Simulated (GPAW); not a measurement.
# Optical spectrum of TiSe2, level by level

How far do the settings move the optical read-outs of TiSe2? The cell comes from an older database entry, whose edges can differ from later determinations, mostly by under a per cent.

Method: DFT, LDA, plane-wave PAW (GPAW data sets), scalar-relativistic, RPA, optical limit, in GPAW 26.7.0.

## 1. Set-up

The structure is trigonal, space group P-3m1 (No. 164). The conventional cell has a = 3.536 Å, b = 3.536 Å, c = 6.004 Å, α = 90.00°, β = 90.00°, γ = 120.00°. Nearest to Se lie 3 Ti at 2.55 Å. Nearest to Ti lie 6 Se at 2.55 Å. Farther neighbours and most contacts between anions are not listed.

## 2. Ground state

The self-consistent density comes first; it also tells whether there is a gap, which decides the occupations and the need for a Drude term.

This step: DFT, LDA, plane-wave PAW (GPAW data sets), scalar-relativistic, ground state (GPAW 26.7.0).

The input, gs.py:

```python
from ase import Atoms
from ase.dft.bandgap import bandgap
from gpaw import GPAW, PW, FermiDirac

atoms = Atoms(['Se', 'Se', 'Ti'],
              cell=[[3.536000000010, 0.000000000000, 0.000000000000],
                    [-1.768000000005, 3.062265827791, 0.000000000000],
                    [0.000000000000, 0.000000000000, 6.004000000000]],
              scaled_positions=[[0.666666666667, 0.333333333333, 0.744800000000],
                                [0.333333333333, 0.666666666667, 0.255200000000],
                                [0.000000000000, 0.000000000000, 0.000000000000]],
              pbc=[True, True, True])
atoms.calc = GPAW(mode=PW(450), xc='LDA', kpts={'size': (9, 9, 4), 'gamma': True},
                  occupations=FermiDirac(0.05), maxiter=150, txt='gs.txt')
print('energy (eV)', atoms.get_potential_energy())
print('Fermi level (eV)', atoms.calc.get_fermi_level())
print('valence electrons', atoms.calc.get_number_of_electrons())
print('gap (eV)', bandgap(atoms.calc, output=None)[0])
print('direct gap (eV)', bandgap(atoms.calc, direct=True, output=None)[0])
atoms.calc.write('gs.gpw')
```

Run with:

```
$ OMP_NUM_THREADS=1 python gs.py
```

Numbers of over 12 decimals in the logs are rounded to 6 here.

Output:

```text
__  _  _
 | _ |_)|_||  |
 |__||  | ||/\| - 26.7.0

Versions:
  Python: 3.12.14
  ASE:    3.29.0
  Numpy:  2.5.5
  Scipy:  1.18.1
  Libxc:  7.0.0

Input parameters:
  mode=PW(ecut=450.000000),
  kpts=MonkhorstPack(size=(9, 9, 4), gamma=True),
  maxiter=150,
  occupations=Occupations(name='fermi-dirac', width=0.05, fixmagmom=False),
  xc=XC(name='LDA')

Diagonalizing LCAO Hamiltonian
Converting LCAO to pw mode

[...]
| band index |      eig [eV] | occ [0-2] |
|          0 |       -50.946 |     2.000 |
|          1 |       -27.494 |     2.000 |
|          2 |       -27.484 |     2.000 |
[...]
|         16 |         9.374 |     0.000 |
|        ... |               |           |
|         18 |        11.650 |     0.000 |

No gap
No difference between direct/indirect transitions

--- standard output ---
energy (eV) -19.152072
Fermi level (eV) 6.015419
valence electrons 24.0
gap (eV) 0.0
direct gap (eV) 0.0
[key lines of the parts left out:]
Converged in 10 steps
Free energy:     -19.155354
dipole moment: (-5.662070, -9.806992, -19.227978)  # |e|*Ang
```

Wall time 23 s (1 thread of Arm Neoverse V1, shared host); peak memory 0.16 GiB.

Numbers from this step:

| Property | Result |
| --- | --- |
| energy | -19.15 eV |
| Fermi energy | 6.015 eV |
| electrons | 24 |

There are states at the Fermi level within the smearing, so the occupations stay smeared and the carriers get a Drude term.

## 3. Bands for the response

The response needs many more empty bands than the density does.

This step: DFT, LDA, plane-wave PAW (GPAW data sets), scalar-relativistic, bands at fixed density (GPAW 26.7.0).

The input, nscf.py:

```python
from ase.dft.bandgap import bandgap
from gpaw import GPAW, FermiDirac

calc = GPAW('gs.gpw').fixed_density(kpts={'size': (16, 16, 8), 'gamma': True}, nbands=50, convergence={'bands': 44},
                                    occupations=FermiDirac(0.05), txt='nscf.txt')
print('gap (eV)', bandgap(calc, output=None)[0])
print('direct gap (eV)', bandgap(calc, direct=True, output=None)[0])
print('top band over the Fermi level (eV)', min(calc.get_eigenvalues(kpt=k)[43] for k in range(len(calc.get_ibz_k_points()))) - calc.get_fermi_level())
calc.write('full.gpw', mode='all')
```

Run with:

```
$ OMP_NUM_THREADS=1 python nscf.py
```

Output:

```text
Diagonalizing LCAO Hamiltonian
Converting LCAO to pw mode
convergence criteria:
- Maximum integral of absolute [eigenst]ate change: 4e-08 eV^2 / valence electron
maximum number of iterations: 150

SCF iterations
|iter     |      energy | eigst |  dens |
|iter:   1||             | +3.41 |       |
|iter:   2||             | +2.10 |       |
|iter:   3||             | +1.13 |       |
[...]
|iter:  11||             | -6.16 |       |
|iter:  12||             | -6.93 |       |
|iter:  13||             | -7.50c|       |
SCF steps: 13
  __  _  _
 | _ |_)|_||  |
 |__||  | ||/\| - 26.7.0

Versions:
  Python: 3.12.14
  ASE:    3.29.0
  Numpy:  2.5.5
  Scipy:  1.18.1
  Libxc:  7.0.0

Input parameters:
  mode=PW(ecut=450.000000),
  convergence={'bands': 44},
  gpts=array([18, 18, 30]),
  kpts=MonkhorstPack(size=(16, 16, 8), gamma=True),
  maxiter=150,
  nbands=50,
  occupations=Occupations(name='fermi-dirac', width=0.05, fixmagmom=False),
  parallel={},
  xc=XC(name='LDA')

--- standard output ---
gap (eV) 0.0
direct gap (eV) 0.0
top band over the Fermi level (eV) 26.290795
```

The job ended after 5.7 min (1 thread; peak memory 0.46 GiB).

## 4. Dielectric function, RPA

Transitions between filled and empty bands, summed over the zone, give the optical response, so mesh, band count and broadening shape it.

The induced potential is part of this response.

This step: DFT, LDA, plane-wave PAW (GPAW data sets), scalar-relativistic, RPA, optical limit (GPAW 26.7.0).

The input, df.py:

```python
from gpaw.response.df import DielectricFunction

df = DielectricFunction('full.gpw', frequencies={'type': 'nonlinear', 'domega0': 0.03, 'omega2': 8},
                        ecut=30,
                        eta=0.1,
                        nbands=44,
                        rate=0.05,
                        txt='df.txt')
for direction in ['x', 'z']:
    df.get_dielectric_function(xc='RPA', direction=direction, filename=f'df_{direction}.csv')
```

Run with:

```
$ OMP_NUM_THREADS=1 python df.py
```

Output:

```text
Using integrator: PointIntegrator
NonLinearFrequencyDescriptor(from 0.000 to 88.070 eV, 529 points)
Nonperiodic BCs:  [False False False]
Using integrator: PointIntegrator
NonLinearFrequencyDescriptor(from 0.000 to 88.070 eV, 529 points)
Nonperiodic BCs:  [False False False]
Using integrator: PointIntegrator

Calculating chi0 body with:
    Ground state adapter containing:
    Number of spins: 1
    Number of kpoints: 2048
    Number of irreducible kpoints: 213
    Number of completely occupied states: 9
    Number of partially occupied states: 15

[...]
Integral kind: spectral function wings

Calculating drude chi0 with:
    Number of frequency points:529
    Plasma frequency decay rate: 0.05 eV

    Ground state adapter containing:
    Number of spins: 1
    Number of kpoints: 2048
    Number of irreducible kpoints: 213
    Number of completely occupied states: 9
    Number of partially occupied states: 15

Symmetries of q_c:
    Direct symmetries (Uq -> q): 12
    Indirect symmetries (TUq -> q): 0
In total 12 allowed symmetries.

213 groups of equivalent kpoints. 89.599609375% reduction.

Integral kind: intraband
Plasma frequency:
[[2.5 +0.j 0.  +0.j 0.  +0.j]
 [0.  +0.j 2.5 +0.j 0.  +0.j]
 [0.  +0.j 0.  +0.j 1.12-0.j]]
```

Elapsed: 64 s, on 1 thread; peak memory 0.26 GiB.

The Im ε has structure finer than the step of the table below, so its rows give means over 0.5 eV, whole bins alone (the curve runs from 0.305 to 19.9 eV). Peaks (eV: height): E ∥ x 1.04: 29.0, 3.38: 10.2; E ∥ z 1.21: 6.32, 3.22: 5.83, 5.08: 5.79, 6.55: 4.53, 8.39: 7.84.

Sum at mesh points, not converged in k. Table of Im ε by photon energy; means over each step:

| photon energy (eV) | E ∥ x | E ∥ z |
| --- | --- | --- |
| 1.0 | 24.4 | 5.45 |
| 1.5 | 22.0 | 5.63 |
| 2.0 | 9.27 | 4.54 |
| 2.5 | 8.67 | 4.03 |
| 3.0 | 8.79 | 4.80 |
| 3.5 | 10.0 | 5.06 |
| 4.0 | 9.60 | 4.94 |
| 4.5 | 8.66 | 5.21 |
| 5.0 | 6.40 | 5.46 |
| 5.5 | 5.21 | 4.87 |
| 6.0 | 3.73 | 3.81 |
| 6.5 | 2.20 | 4.09 |
| 7.0 | 2.18 | 4.02 |
| 7.5 | 2.70 | 3.97 |
| 8.0 | 3.57 | 5.39 |
| 8.5 | 4.27 | 7.27 |
| 9.0 | 4.30 | 5.21 |
| 9.5 | 3.29 | 3.85 |
| 10.0 | 3.09 | 2.87 |
| 10.5 | 2.56 | 2.88 |
| 11.0 | 2.45 | 2.87 |
| 11.5 | 2.25 | 2.39 |
| 12.0 | 1.99 | 2.18 |
| 12.5 | 1.67 | 2.05 |
| 13.0 | 1.65 | 2.01 |
| 13.5 | 1.50 | 2.06 |
| 14.0 | 1.58 | 1.80 |
| 14.5 | 1.34 | 1.68 |
| 15.0 | 1.20 | 1.36 |
| 15.5 | 0.994 | 1.13 |
| 16.0 | 0.900 | 0.983 |
| 16.5 | 0.900 | 0.773 |
| 17.0 | 0.847 | 0.730 |
| 17.5 | 0.713 | 0.769 |
| 18.0 | 0.610 | 0.676 |
| 18.5 | 0.563 | 0.660 |
| 19.0 | 0.477 | 0.576 |
| 19.5 | 0.423 | 0.554 |

## 5. Broadening, 0.3 eV

The broadening is typed; it stands in for lifetimes and for the finite mesh, and it sets peak heights.

The input, df.py:

```python
from gpaw.response.df import DielectricFunction

df = DielectricFunction('full.gpw', frequencies={'type': 'nonlinear', 'domega0': 0.03, 'omega2': 8},
                        ecut=30,
                        eta=0.3,
                        nbands=44,
                        rate=0.05,
                        txt='df.txt')
for direction in ['x']:
    df.get_dielectric_function(xc='RPA', direction=direction, filename=f'df_{direction}.csv')
```

Run with:

```
$ OMP_NUM_THREADS=1 python df.py
```

Output:

```text
Using integrator: PointIntegrator
NonLinearFrequencyDescriptor(from 0.000 to 88.070 eV, 529 points)
Nonperiodic BCs:  [False False False]
Using integrator: PointIntegrator
NonLinearFrequencyDescriptor(from 0.000 to 88.070 eV, 529 points)
Nonperiodic BCs:  [False False False]
Using integrator: PointIntegrator

Calculating chi0 body with:
    Ground state adapter containing:
    Number of spins: 1
    Number of kpoints: 2048
    Number of irreducible kpoints: 213
    Number of completely occupied states: 9
    Number of partially occupied states: 15

[...]
Integral kind: spectral function wings

Calculating drude chi0 with:
    Number of frequency points:529
    Plasma frequency decay rate: 0.05 eV

    Ground state adapter containing:
    Number of spins: 1
    Number of kpoints: 2048
    Number of irreducible kpoints: 213
    Number of completely occupied states: 9
    Number of partially occupied states: 15

Symmetries of q_c:
    Direct symmetries (Uq -> q): 12
    Indirect symmetries (TUq -> q): 0
In total 12 allowed symmetries.

213 groups of equivalent kpoints. 89.599609375% reduction.

Integral kind: intraband
Plasma frequency:
[[2.5 +0.j 0.  +0.j 0.  +0.j]
 [0.  +0.j 2.5 +0.j 0.  +0.j]
 [0.  +0.j 0.  +0.j 1.12-0.j]]
```

It took 65 s on 1 thread; peak memory 0.26 GiB.

The Im ε has structure finer than the step of the table below, so its rows give means over 1 eV, whole bins alone (the curve runs from 0.305 to 19.9 eV). Peaks (eV: height): base run 1.0: 29.0, 3.4: 10.2; broadening, 0.3 eV 1.2: 20.8.

The runs together. Im ε against photon energy; means over each step:

| photon energy (eV) | base run | broadening, 0.3 eV |
| --- | --- | --- |
| 1 | 23.5 | 18.5 |
| 2 | 10.8 | 11.3 |
| 3 | 9.27 | 8.90 |
| 4 | 9.61 | 8.87 |
| 5 | 6.53 | 6.41 |
| 6 | 3.75 | 3.87 |
| 7 | 2.20 | 2.58 |
| 8 | 3.57 | 3.47 |
| 9 | 4.10 | 3.83 |
| 10 | 2.98 | 2.97 |
| 11 | 2.41 | 2.41 |
| 12 | 1.97 | 1.98 |
| 13 | 1.61 | 1.64 |
| 14 | 1.51 | 1.49 |
| 15 | 1.18 | 1.19 |
| 16 | 0.906 | 0.946 |
| 17 | 0.835 | 0.833 |
| 18 | 0.621 | 0.644 |
| 19 | 0.481 | 0.506 |

## 6. One more variant

In this try the input is made faulty on purpose, to show what that does.

df.py: that of step 5 with these lines changed.

```diff
@@ -4,3 +4,3 @@
                         ecut=30,
-                        eta=0.3,
+                        eta=2.0,
                         nbands=44,
```

Run with:

```
$ OMP_NUM_THREADS=1 python df.py
```

Output:

```text
Using integrator: PointIntegrator
NonLinearFrequencyDescriptor(from 0.000 to 88.070 eV, 529 points)
Nonperiodic BCs:  [False False False]
Using integrator: PointIntegrator
NonLinearFrequencyDescriptor(from 0.000 to 88.070 eV, 529 points)
Nonperiodic BCs:  [False False False]
Using integrator: PointIntegrator

Calculating chi0 body with:
    Ground state adapter containing:
    Number of spins: 1
    Number of kpoints: 2048
    Number of irreducible kpoints: 213
    Number of completely occupied states: 9
    Number of partially occupied states: 15

    Linear response parametrization:
    q_c: [0.0, 0.0, 0.0]
    Number of frequency points: 529
    Planewave cutoff: 30.0
    Number of bands: 44
    Number of planewaves: 23
    Broadening (eta): 2.0

Integrating chi0 body.

Symmetries of q_c:
    Direct symmetries (Uq -> q): 12
    Indirect symmetries (TUq -> q): 0
In total 12 allowed symmetries.

213 groups of equivalent kpoints. 89.599609375% reduction.

Integral kind: spectral function

Calculating chi0 optical extensions with:
    Ground state adapter containing:
    Number of spins: 1
    Number of kpoints: 2048
    Number of irreducible kpoints: 213
    Number of completely occupied states: 9
    Number of partially occupied states: 15

    Linear response parametrization:
    Number of frequency points: 529
    Planewave cutoff: 30.0
    Number of bands: 44
    Number of planewaves: 23
    Broadening (eta): 2.0
Integrating chi0 head and wings.

Symmetries of q_c:
    Direct symmetries (Uq -> q): 12
    Indirect symmetries (TUq -> q): 0
In total 12 allowed symmetries.

213 groups of equivalent kpoints. 89.599609375% reduction.

Integral kind: spectral function wings

Calculating drude chi0 with:
    Number of frequency points:529
    Plasma frequency decay rate: 0.05 eV

    Ground state adapter containing:
    Number of spins: 1
    Number of kpoints: 2048
    Number of irreducible kpoints: 213
    Number of completely occupied states: 9
    Number of partially occupied states: 15

Symmetries of q_c:
    Direct symmetries (Uq -> q): 12
    Indirect symmetries (TUq -> q): 0
In total 12 allowed symmetries.

213 groups of equivalent kpoints. 89.599609375% reduction.

Integral kind: intraband
Plasma frequency:
[[2.5 +0.j 0.  +0.j 0.  +0.j]
 [0.  +0.j 2.5 +0.j 0.  +0.j]
 [0.  +0.j 0.  +0.j 1.12-0.j]]
```

Elapsed: 65 s, on 1 thread; peak memory 0.26 GiB.

The run finished. A setting was moved off its sound value on purpose, so it serves as a test and not as the result.

The fault put into the input: a broadening of electronvolts.

The cure is to go back to the base run's input.

The runs together. Table of Im ε by photon energy; read off at these points:

| photon energy (eV) | sound run | this run |
| --- | --- | --- |
| 0.50 | 15.7 | 7.10 |
| 1.00 | 28.5 | 4.55 |
| 1.38 | 28.8 | 5.07 |
| 1.50 | 22.9 | 5.23 |
| 2.00 | 8.65 | 5.65 |
| 2.50 | 8.81 | 5.79 |
| 2.62 | 9.69 | 5.79 |
| 3.00 | 8.47 | 5.76 |
| 3.38 | 10.2 | 5.67 |
| 3.50 | 10.1 | 5.64 |
| 4.00 | 9.66 | 5.42 |
| 4.50 | 8.88 | 5.11 |
| 5.00 | 6.40 | 4.72 |
| 5.50 | 5.27 | 4.31 |
| 6.00 | 3.66 | 3.92 |
| 6.50 | 2.09 | 3.59 |
| 7.00 | 2.21 | 3.35 |
| 7.50 | 2.64 | 3.18 |
| 8.00 | 3.49 | 3.08 |
| 8.50 | 4.36 | 2.98 |
| 9.00 | 4.47 | 2.87 |
| 9.50 | 3.10 | 2.74 |
| 10.00 | 3.18 | 2.58 |
| 10.50 | 2.58 | 2.42 |
| 11.00 | 2.51 | 2.25 |
| 11.50 | 2.23 | 2.10 |
| 12.00 | 1.98 | 1.95 |
| 12.50 | 1.64 | 1.81 |
| 13.00 | 1.64 | 1.68 |
| 13.50 | 1.48 | 1.56 |
| 14.00 | 1.62 | 1.45 |
| 14.50 | 1.31 | 1.35 |
| 15.00 | 1.20 | 1.25 |
| 15.50 | 0.985 | 1.15 |
| 16.00 | 0.905 | 1.06 |
| 16.50 | 0.898 | 0.981 |
| 17.00 | 0.847 | 0.905 |
| 17.50 | 0.697 | 0.833 |
| 18.00 | 0.599 | 0.766 |
| 18.50 | 0.560 | 0.704 |
| 19.00 | 0.480 | 0.647 |
| 19.50 | 0.425 | 0.597 |

[end of part 1 of 2]

[Machine, clock and banner lines and Python warnings are left out of the logs.]

[Logs are printed without paths, hosts, clocks, repeated set-up lines and the standing remarks that a program may print on its own settings, such as how far it seeks lower states.]

[Hosts, paths, dates, database ids (printed as entryN), source tags and the programs' standing remarks are cut or masked in the printed files.]
